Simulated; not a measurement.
# Polarisability and absorbance of two-dimensional SnS2 (model structure)

Wanted: the polarisability per area and the absorbance of a SnS2 (model structure) sheet. The structure is a model built here, which may or may not match a known phase.

Method: DFT, PBE, plane-wave PAW, default files, scalar-relativistic, independent-particle optical response without local fields.

**1. The structure**

The cell holds 3 atoms: 1 Sn and 2 S. Its edges and angles: a = 3.238 Å, b = 3.238 Å, c = 29.204 Å, α = 90.0°, β = 90.0°, γ = 120.0°. All Ti replaced by Sn in a single layer of TiS2. Vacuum lies along c. The height across the vacuum is the one that the program set for its solve, not the one typed.

Coordinates:

```cif
data_structure
_symmetry_space_group_name_H-M 'P 1'
_symmetry_Int_Tables_number 1
_cell_length_a 3.2377
_cell_length_b 3.2377
_cell_length_c 29.2041
_cell_angle_alpha 90.000
_cell_angle_beta 90.000
_cell_angle_gamma 120.000
_cell_volume 265.12
loop_
_atom_site_label
_atom_site_type_symbol
_atom_site_fract_x
_atom_site_fract_y
_atom_site_fract_z
_atom_site_occupancy
Sn1 Sn 0.00000 0.00000 0.32269 1
S2 S 0.33333 0.66667 0.27642 1
S3 S 0.66667 0.33333 0.36895 1
```

**2. Relaxation**

The structure was built or cut out here, so it is relaxed before any spectrum is computed.

This step: DFT, PBE, plane-wave PAW, default files, scalar-relativistic, relaxation.

The input, input.yaml:

```yaml
crystal:
  lattice:
    - [3.23771135, 0.0, 0.0]
    - [-1.61885568, 2.80394028, 0.0]
    - [0.0, 0.0, 18.8475]
  atoms:
    - { symbol: Sn, position: [0.0, 0.0, 0.5] }
    - { symbol: S, position: [0.33333333, 0.66666667, 0.42831817] }
    - { symbol: S, position: [0.66666667, 0.33333333, 0.57168183] }
  periodic: [true, true, false]
kpoints:
  mp_grid: { grid: [9, 9, 1] }
scf:
  occupations: { method: fermi_dirac, width: 0.05 }
hamiltonian:
  xc: pbe
  pseudopotentials: { kind: paw }
output:
  forces: true
  stress: true
relax:
  f_tol: 0.02
  max_steps: 50
  cell: {}
```

The run is started by

```
> dft run input.yaml --threads 4 --pin off --max-ram 8192MiB --backend cpu --events-out ev --progress --plain --runs-dir out
```

Numbers of over 12 decimals in the logs are rounded to 6 here.

What it wrote:

```text
Warning: crystal.periodic: the lattice vector that does not repeat stood 0.000° off the slab's normal, 18.848 Å along it as the deck builds it. The run solves the slab on a vector along the normal, 29.204 Å long, with every atom where it was (on the deck's vector they left 16.15 Å outside them, and the widest stretch free of ions among them is 1.35 Å). A fractional position that the run reports is one of the run's ce [...]
crystal.periodic: the lattice vector that does not repeat stood 0.000° off the slab's normal, 18.848 Å along it as the deck builds it. The run solves the slab on a vector along the normal, 29.204 Å long, with every atom where it was (on the deck's vector they left 16.15 Å outside them, and the widest stretch free of ions among them is 1.35 Å). A fractional position that the run reports is one of the run's cell, which [...]
Engine: dft, aarch64-unknown-linux-gnu
Pseudopotentials: kind: paw
Pseudopotential: Sn, paw, valence charge 14, recommended cutoff 420 eV (normal), Sn.paw
Pseudopotential: S, paw, valence charge 6, recommended cutoff 420 eV (normal), S.paw
Functional definition: PBE
  parameter kappa = 0.804
  parameter beta = 0.066725
  exchange = pbe_x(kappa = kappa, mu = beta*pi^2/3)
  correlation = pbe_c(beta = beta)
Crystal: 3 atoms, lattice volume = 265.125 Å³
Basis set: ecut = 420 eV, 5293 PW (Γ), exchange–correlation on 48×48×400 points (8 copies of the dense FFT grid, shifted against one another)
Bands: 17, of which v1, the nominal top of the filled ones, is band 13 counted from 1 (12 counted from 0)
Symmetry: 12 space group operations
Space group: P-3m1 (ITA 164), of the structure as read, at distance tolerance 6.4e-5 Å
k-points: 12 of 81
Non-local potential: Sn, projectors of the file, l = 0: 2, l = 1: 2, l = 2: 2, l = 3: 2
Non-local potential: S, projectors of the file, l = 0: 2, l = 1: 2, l = 2: 2
PAW form: soft (Blöchl's): semilocal exchange-correlation on the pseudo side does not see the compensation charge
PAW one-centre angular grid: Sn, 590 points (default); XC on 64 Gauss nodes
PAW one-centre angular grid: S, 110 points (default); XC on 64 Gauss nodes
Initial density: superposition of atomic densities (neutral atoms: chi_scale 0, normalization atom), corrected by the library's trained network
Initial wavefunctions: pseudopotential atomic-orbital guess
Functional: x = pbe(κ = 0.804, μ = 0.219515), c = pbe(β = 0.066725)
SCF iter   1: F=—  HF=-7826.580054 eV  |F-HF|=—  |Δ(HF+E_count)|=         —  Δρ=1.14e-3  dr2=3.55e-3  ethr=1.77e-3  ⟨swp⟩=17.7  Hψ=2417  notcnv=0
preconditioner: auto → none  [insulator: Δε(μ)=2.076 eV  Ē_g=17.454 eV  σ=0.050 eV  W_gap=1.00  n_scr=16 (ndim 8)  ℏωp=11.6 eV  f_vac=0.774  D(μ)=0.00/eV (n_scr^D=0)  ε∞_Penn≈1.4]
SCF iter   2: F=—  HF=-7826.577201 eV  |F-HF|=—  |Δ(HF+E_count)|=   2.85e-3  Δρ=5.41e-4  dr2=7.15e-4  ethr=1.37e-5  ⟨swp⟩=3.8  Hψ=754  notcnv=0
SCF iter   3: F=—  HF=-7826.577833 eV  |F-HF|=—  |Δ(HF+E_count)|=   6.32e-4  Δρ=2.14e-4  dr2=1.74e-4  ethr=2.75e-6  ⟨swp⟩=3.6  Hψ=495  notcnv=0
SCF iter   4: F=—  HF=-7826.578332 eV  |F-HF|=—  |Δ(HF+E_count)|=   5.00e-4  Δρ=9.93e-5  dr2=6.19e-5  ethr=6.68e-7  ⟨swp⟩=4.3  Hψ=539  notcnv=0
SCF iter   5: F=—  HF=-7826.578312 eV  |F-HF|=—  |Δ(HF+E_count)|=   2.08e-5  Δρ=3.84e-5  dr2=3.15e-6  ethr=2.38e-7  ⟨swp⟩=3.9  Hψ=490  notcnv=0
SCF iter   6: F=—  HF=-7826.578326 eV  |F-HF|=—  |Δ(HF+E_count)|=   1.42e-5  Δρ=1.03e-5  dr2=3.02e-7  ethr=1.21e-8  ⟨swp⟩=3.1  Hψ=506  notcnv=0
SCF iter   7: F=-7826.578326 eV  HF=-7826.578326 eV  |F-HF|=1.20e-9  |Δ(HF+E_count)|=  4.71e-10  Δρ=1.55e-6  dr2=8.52e-9  ethr=3.85e-10  ⟨swp⟩=8.0  Hψ=1128  notcnv=0
SCF 1 converged in 7 iterations: F = -7826.578326 eV  dr2 = 8.52e-9
  greatest PAW one-centre occupation: 0.994 electrons in one spin orbital (limit 2), on the Sn atom at site 0 (counted from 0), in its partial waves of l = 2
relax step   1: F+E_penalty+E_count = -7826.57832587 eV  Δ(F+E_penalty+E_count) = +0.000e0 eV  max|allowed force component| = 5.725e0 eV/Å  Δτ_max = 0.0000 Å  P = +35.135 N/m  Ω = 265.125 Å³  fix = [c, alpha, beta]  reactions: c +0.000 N/m  (7 SCF iters, dr2 threshold 1.00e-7 eV, accepted)
Crystal: 3 atoms, lattice volume = 279.754 Å³
Basis set: ecut = 420 eV, 5533 PW (Γ), exchange–correlation on 48×48×400 points (8 copies of the dense FFT grid, shifted against one another)
Initial density: handed on by an earlier stage of this run
Initial wavefunctions: those handed on with the density
iter 1 solved again at ethr=8.57e-4 eV; its pass at ethr=3.10e-3 eV (dr2=2.23e-1 eV) is discarded
SCF iter   1: F=—  HF=-7828.623975 eV  |F-HF|=—  |Δ(HF+E_count)|=         —  Δρ=6.71e-3  dr2=2.23e-1  ethr=8.57e-4  ⟨swp⟩=1.4  Hψ=2078  notcnv=0
preconditioner: auto → none  [insulator: Δε(μ)=1.371 eV  Ē_g=16.455 eV  σ=0.050 eV  W_gap=1.00  n_scr=16 (ndim 8)  ℏωp=11.3 eV  f_vac=0.761  D(μ)=0.00/eV (n_scr^D=0)  ε∞_Penn≈1.5]
SCF iter   2: F=—  HF=-7828.590375 eV  |F-HF|=—  |Δ(HF+E_count)|=   3.36e-2  Δρ=3.27e-3  dr2=1.14e-1  ethr=8.57e-4  ⟨swp⟩=4.8  Hψ=480  notcnv=0
SCF iter   3: F=—  HF=-7828.565934 eV  |F-HF|=—  |Δ(HF+E_count)|=   2.44e-2  Δρ=1.86e-3  dr2=1.07e-2  ethr=4.39e-4  ⟨swp⟩=3.8  Hψ=440  notcnv=0
SCF iter   4: F=—  HF=-7828.564615 eV  |F-HF|=—  |Δ(HF+E_count)|=   1.32e-3  Δρ=6.88e-4  dr2=9.06e-4  ethr=4.12e-5  ⟨swp⟩=2.9  Hψ=387  notcnv=0
SCF iter   5: F=—  HF=-7828.564733 eV  |F-HF|=—  |Δ(HF+E_count)|=   1.18e-4  Δρ=1.13e-4  dr2=2.05e-5  ethr=3.48e-6  ⟨swp⟩=3.2  Hψ=425  notcnv=0
SCF iter   6: F=—  HF=-7828.564699 eV  |F-HF|=—  |Δ(HF+E_count)|=   3.40e-5  Δρ=4.18e-5  dr2=5.50e-6  ethr=7.87e-8  ⟨swp⟩=3.4  Hψ=482  notcnv=0
SCF iter   7: F=-7828.564697 eV  HF=-7828.564697 eV  |F-HF|=4.96e-8  |Δ(HF+E_count)|=   1.99e-6  Δρ=4.97e-6  dr2=8.11e-8  ethr=1.15e-9  ⟨swp⟩=6.5  Hψ=1341  notcnv=0
SCF 2 converged in 7 iterations: F = -7828.564697 eV  dr2 = 8.11e-8
relax step   2: F+E_penalty+E_count = -7828.56469698 eV  Δ(F+E_penalty+E_count) = -1.986e0 eV  max|allowed force component| = 8.956e-1 eV/Å  Δτ_max = 0.1957 Å  P = +16.339 N/m  Ω = 279.754 Å³  energy of the carried Pulay correction = -2.490e-3 eV  fix = [c, alpha, beta]  reactions: c +0.000 N/m  (7 SCF iters, dr2 threshold 3.00e-7 eV, accepted)
Crystal: 3 atoms, lattice volume = 307.225 Å³
Basis set: ecut = 420 eV, 5983 PW (Γ), exchange–correlation on 48×48×400 points (8 copies of the dense FFT grid, shifted against one another)
iter 1 solved again at ethr=1.44e-4 eV; its pass at ethr=3.10e-3 eV (dr2=3.75e-2 eV) is discarded
SCF iter   1: F=—  HF=-7829.208841 eV  |F-HF|=—  |Δ(HF+E_count)|=         —  Δρ=3.02e-3  dr2=3.85e-2  ethr=1.44e-4  ⟨swp⟩=3.3  Hψ=2116  notcnv=0
preconditioner: auto → none  [insulator: Δε(μ)=1.534 eV  Ē_g=16.281 eV  σ=0.050 eV  W_gap=1.00  n_scr=16 (ndim 8)  ℏωp=10.8 eV  f_vac=0.767  D(μ)=0.00/eV (n_scr^D=0)  ε∞_Penn≈1.4]
SCF iter   2: F=—  HF=-7829.195439 eV  |F-HF|=—  |Δ(HF+E_count)|=   1.34e-2  Δρ=1.08e-3  dr2=4.60e-3  ethr=1.44e-4  ⟨swp⟩=2.3  Hψ=321  notcnv=0
SCF iter   3: F=—  HF=-7829.195604 eV  |F-HF|=—  |Δ(HF+E_count)|=   1.66e-4  Δρ=5.16e-4  dr2=3.03e-3  ethr=1.77e-5  ⟨swp⟩=3.6  Hψ=463  notcnv=0
SCF iter   4: F=—  HF=-7829.194930 eV  |F-HF|=—  |Δ(HF+E_count)|=   6.75e-4  Δρ=2.21e-4  dr2=1.21e-4  ethr=1.17e-5  ⟨swp⟩=2.8  Hψ=278  notcnv=0
SCF iter   5: F=—  HF=-7829.194862 eV  |F-HF|=—  |Δ(HF+E_count)|=   6.78e-5  Δρ=6.81e-5  dr2=9.58e-6  ethr=4.64e-7  ⟨swp⟩=3.5  Hψ=430  notcnv=0
SCF iter   6: F=-7829.194867 eV  HF=-7829.194867 eV  |F-HF|=2.14e-7  |Δ(HF+E_count)|=   4.92e-6  Δρ=1.19e-5  dr2=2.88e-7  ethr=1.15e-9  ⟨swp⟩=6.3  Hψ=1308  notcnv=0
SCF 3 converged in 6 iterations: F = -7829.194867 eV  dr2 = 2.88e-7
  greatest PAW one-centre occupation: 0.993 electrons in one spin orbital (limit 2), on the Sn atom at site 0 (counted from 0), in its partial waves of l = 2
relax step   3: F+E_penalty+E_count = -7829.19486684 eV  Δ(F+E_penalty+E_count) = -6.302e-1 eV  max|allowed force component| = 5.769e-1 eV/Å  Δτ_max = 0.0387 Å  P = +7.803 N/m  Ω = 307.225 Å³  energy of the carried Pulay correction = -6.823e-3 eV  fix = [c, alpha, beta]  reactions: c +0.000 N/m  (6 SCF iters, dr2 threshold 3.00e-7 eV, accepted)
[...]
relax step   4: F+E_penalty+E_count = -7829.44434274 eV  Δ(F+E_penalty+E_count) = -2.495e-1 eV  max|allowed force component| = 1.541e-1 eV/Å  Δτ_max = 0.0199 Å  P = +1.924 N/m  Ω = 334.034 Å³  energy of the carried Pulay correction = -1.067e-2 eV  fix = [c, alpha, beta]  reactions: c +0.000 N/m  (7 SCF iters, dr2 threshold 3.00e-7 eV, accepted)
[...]
relax step   5: F+E_penalty+E_count = -7829.46435388 eV  Δ(F+E_penalty+E_count) = -2.001e-2 eV  max|allowed force component| = 2.945e-2 eV/Å  Δτ_max = 0.0063 Å  P = +0.328 N/m  Ω = 343.507 Å³  energy of the carried Pulay correction = -1.195e-2 eV  fix = [c, alpha, beta]  reactions: c +0.000 N/m  (6 SCF iters, dr2 threshold 3.00e-7 eV, accepted)
[...]
relax step   6: F+E_penalty+E_count = -7829.46477663 eV  Δ(F+E_penalty+E_count) = -4.227e-4 eV  max|allowed force component| = 6.435e-3 eV/Å  Δτ_max = 0.0002 Å  P = -0.000 N/m  Ω = 345.486 Å³  energy of the carried Pulay correction = -1.222e-2 eV  fix = [c, alpha, beta]  reactions: c -0.000 N/m  (5 SCF iters, dr2 threshold 1.66e-7 eV, accepted)
[...]
relax step   7: F+E_penalty+E_count = -7829.47762110 eV  Δ(F+E_penalty+E_count) = -1.284e-2 eV  max|allowed force component| = 1.412e-2 eV/Å  Δτ_max = 0.0000 Å  P = +0.101 N/m  Ω = 345.486 Å³  fix = [c, alpha, beta]  reactions: c +0.000 N/m  stress off target by 1.01e-1 N/m on what of the cell is left free  SCF on the basis re-selected at this cell (its energy is not comparable with the rows above)  (7 SCF iters)
[...]
relax step   8: F+E_penalty+E_count = -7829.47772709 eV  Δ(F+E_penalty+E_count) = -1.060e-4 eV  max|allowed force component| = 6.671e-4 eV/Å  Δτ_max = 0.0029 Å  P = +0.015 N/m  Ω = 346.356 Å³  energy of the carried Pulay correction = -4.390e-5 eV  fix = [c, alpha, beta]  reactions: c +0.000 N/m  (5 SCF iters, dr2 threshold 1.57e-8 eV, accepted)
iter 1 solved again at ethr=8.66e-7 eV; its pass at ethr=3.10e-3 eV (dr2=2.25e-4 eV) is discarded
SCF iter   1: F=—  HF=-7829.477824 eV  |F-HF|=—  |Δ(HF+E_count)|=         —  Δρ=3.20e-6  dr2=2.29e-8  ethr=8.66e-7  ⟨swp⟩=4.2  Hψ=2753  notcnv=0
eigensolver tolerance schedule: the retry pair's looser diagonalisation over-reported the residual by 9831.51 of it (diagonalisation noise at an unbounded share of the residual, at the tolerance the schedule requests for it); recorded, not acted on — ethr = c·dr2/N_el stays at c = 1.0e-1
preconditioner: auto → none  [insulator: Δε(μ)=1.637 eV  Ē_g=15.889 eV  σ=0.050 eV  W_gap=1.00  n_scr=16 (ndim 8)  ℏωp=10.2 eV  f_vac=0.767  D(μ)=0.00/eV (n_scr^D=0)  ε∞_Penn≈1.4]
SCF iter   2: F=—  HF=-7829.477770 eV  |F-HF|=—  |Δ(HF+E_count)|=   5.45e-5  Δρ=1.80e-6  dr2=1.21e-8  ethr=8.81e-11  ⟨swp⟩=5.9  Hψ=836  notcnv=0
SCF iter   3: F=—  HF=-7829.477770 eV  |F-HF|=—  |Δ(HF+E_count)|=   1.21e-7  Δρ=1.03e-6  dr2=1.57e-9  ethr=4.64e-11  ⟨swp⟩=2.1  Hψ=274  notcnv=0
SCF iter   4: F=—  HF=-7829.477770 eV  |F-HF|=—  |Δ(HF+E_count)|=   1.56e-7  Δρ=5.08e-7  dr2=5.32e-10  ethr=6.04e-12  ⟨swp⟩=2.6  Hψ=386  notcnv=0
SCF iter   5: F=—  HF=-7829.477770 eV  |F-HF|=—  |Δ(HF+E_count)|=   1.10e-7  Δρ=9.59e-8  dr2=5.58e-11  ethr=2.05e-12  ⟨swp⟩=3.0  Hψ=358  notcnv=0
SCF iter   6: F=-7829.477770 eV  HF=-7829.477770 eV  |F-HF|=2.18e-11  |Δ(HF+E_count)|=   3.29e-9  Δρ=4.47e-8  dr2=6.01e-12  ethr=1.00e-12  ⟨swp⟩=8.8  Hψ=1234  notcnv=0
SCF 9 converged in 6 iterations: F = -7829.477770 eV  dr2 = 6.01e-12
relax step   9: F+E_penalty+E_count = -7829.47776992 eV  Δ(F+E_penalty+E_count) = -4.283e-5 eV  max|allowed force component| = 6.943e-4 eV/Å  Δτ_max = 0.0000 Å  P = +0.015 N/m  Ω = 346.356 Å³  fix = [c, alpha, beta]  reactions: c +0.000 N/m  stress off target by 1.46e-2 N/m on what of the cell is left free  SCF on the basis re-selected at this cell (its energy is not comparable with the rows above)  (6 SCF iters)
basis re-selected at this cell: Δ(F+E_penalty+E_count) = -4.283e-5 eV, ΔP = -0.000 N/m vs the last step (what re-selecting the basis moved, of the pressure what is left beyond the Pulay correction that the steps carried, after the strain that the cell walked since its last selection, with what the two solves' SCF thresholds leave and, on support functions, any second-order correction that the steps lacked; it is no m [...]
SCF converged after 6 iterations
Free energy (F): -7829.477770 eV
Harris-Foulkes:  -7829.477770 eV  (|F-HF|=2.18e-11)
Internal energy: -7829.477770 eV  (E = F + TS)
E sigma→0 (E₀):  -7829.477770 eV
Entropy (-TS):   -0.000000 eV (-0.000 meV/atom)
Fermi energy:    -6.001797 eV
--- Per-component energies (eV) ---
  E_band       = -458.813711
  E_kinetic    = 399.096800
  E_local      = -32081.780598  (includes V_loc(G=0)·N_el)
  E_nonlocal   = 26.842172
  E_hartree    = 15919.822551
  E_xc         = -574.024457
  E_vxc        = -267.796489  (∫ρ·V_xc dr)
  E_paw        = -5343.134386  (= ΣΔE_a)
  E_vpaw       = -374.820662  (= ΣTr[D̂ρ^β])
  E_aug_tail   = 0.000003  (compensation charges beyond the density's cutoff)
  E_ewald      = 13823.700148
  E_smearing   = -0.000000  (= −TS)
  E_closure    = -0.000000  (closes the sum)
  Σ components = -7829.477770   (vs F -7829.477770, Δ=0.00e0)
--- Forces (eV/Å), atoms counted from 1 ---
  atom   1  Sn     0.00000000     0.00000000     0.00000000
  atom   2  S      0.00000000    -0.00000000     0.00069432
  atom   3  S      0.00000000     0.00000000    -0.00069432
  max |Σ_I F_I| component: 1.85e-17 eV/Å
--- 2D stress c σ (N/m, compression-positive) ---
        0.014610      -0.000000      -0.000000
       -0.000000       0.014610       0.000000
       -0.000000       0.000000       0.000000
  P = ½ c Tr σ = 0.0146 N/m
--- Relaxed structure (7 steps of the walk, 7 accepted, 2 SCFs on fresh bases) ---
  F+E_penalty+E_count = -7829.47776992 eV   max|allowed force component| = 6.943e-4 eV/Å   (the final SCF, on the basis selected at the relaxed cell)
  cell:  # Å, volume = 346.3563 Å³
    - [3.700619, 3.2994810340313794e-9, 0]
    - [-1.850310, 3.204830, 0]
    - [0, 0, 29.204093]
  atoms:
    - { symbol: Sn, position: [0, 0, 0.322686] }
    - { symbol: S, position: [0.333333, 0.666667, 0.272052] }
    - { symbol: S, position: [0.666667, 0.333333, 0.373320] }
```

Wall time 10 s (4 threads of Arm Neoverse V2, shared host); peak memory 0.58 GiB; 34 s of CPU time.

With the open boundary the program solves in a cell lengthened to 29.2 Å along the normal; volumes below are of that cell.

Relaxation path:

```tsv
step	energy less that of the first step (eV)	largest force component (eV/Å)	volume (Å³)
1	0.0000	5.7247	265.12
2	-1.9864	0.8956	279.75
3	-2.6165	0.5769	307.23
4	-2.8660	0.1541	334.03
5	-2.8860	0.0294	343.51
6	-2.8865	0.0064	345.49
7*	-2.8993	0.0141	345.49
8	-2.8994	0.0007	346.36
9*	-2.8994	0.0007	346.36
```

Relaxation steps marked * repeat the geometry before them on a plane-wave basis chosen anew for their cell, so energy and pressure can jump there.

The run keeps the 12 symmetry operations that it works with, so distortions that break them were not tested.

```tsv
cell as run	before	after	change
a (Å)	3.238	3.701	+14.3 %
b (Å)	3.238	3.701	+14.3 %
```

The atoms that moved most (Å, along periodic axes as changes of fractional coordinates times the final cell, across vacuum about the mean position):

```tsv
atom	dx	dy	dz	length
S2	0.000	0.000	-0.128	0.128
S3	0.000	0.000	0.128	0.128
```

The relaxed structure:

```cif
data_structure
_symmetry_space_group_name_H-M 'P 1'
_symmetry_Int_Tables_number 1
_cell_length_a 3.7006
_cell_length_b 3.7006
_cell_length_c 29.2041
_cell_angle_alpha 90.000
_cell_angle_beta 90.000
_cell_angle_gamma 120.000
_cell_volume 346.36
loop_
_atom_site_label
_atom_site_type_symbol
_atom_site_fract_x
_atom_site_fract_y
_atom_site_fract_z
_atom_site_occupancy
Sn1 Sn 0.00000 0.00000 0.32269 1
S2 S 0.33333 0.66667 0.27205 1
S3 S 0.66667 0.33333 0.37332 1
```

The relaxation ends with a largest force component of 6.9e-4 eV/Å.

(Continued in part 2 of 2.)

[Logs are printed without paths, hosts, clocks, repeated set-up lines and the standing remarks that a program may print on its own settings, such as how far it seeks lower states.]

[Hosts, paths, dates, database ids (printed as entryN), source tags and the programs' standing remarks are cut or masked in the printed files.]
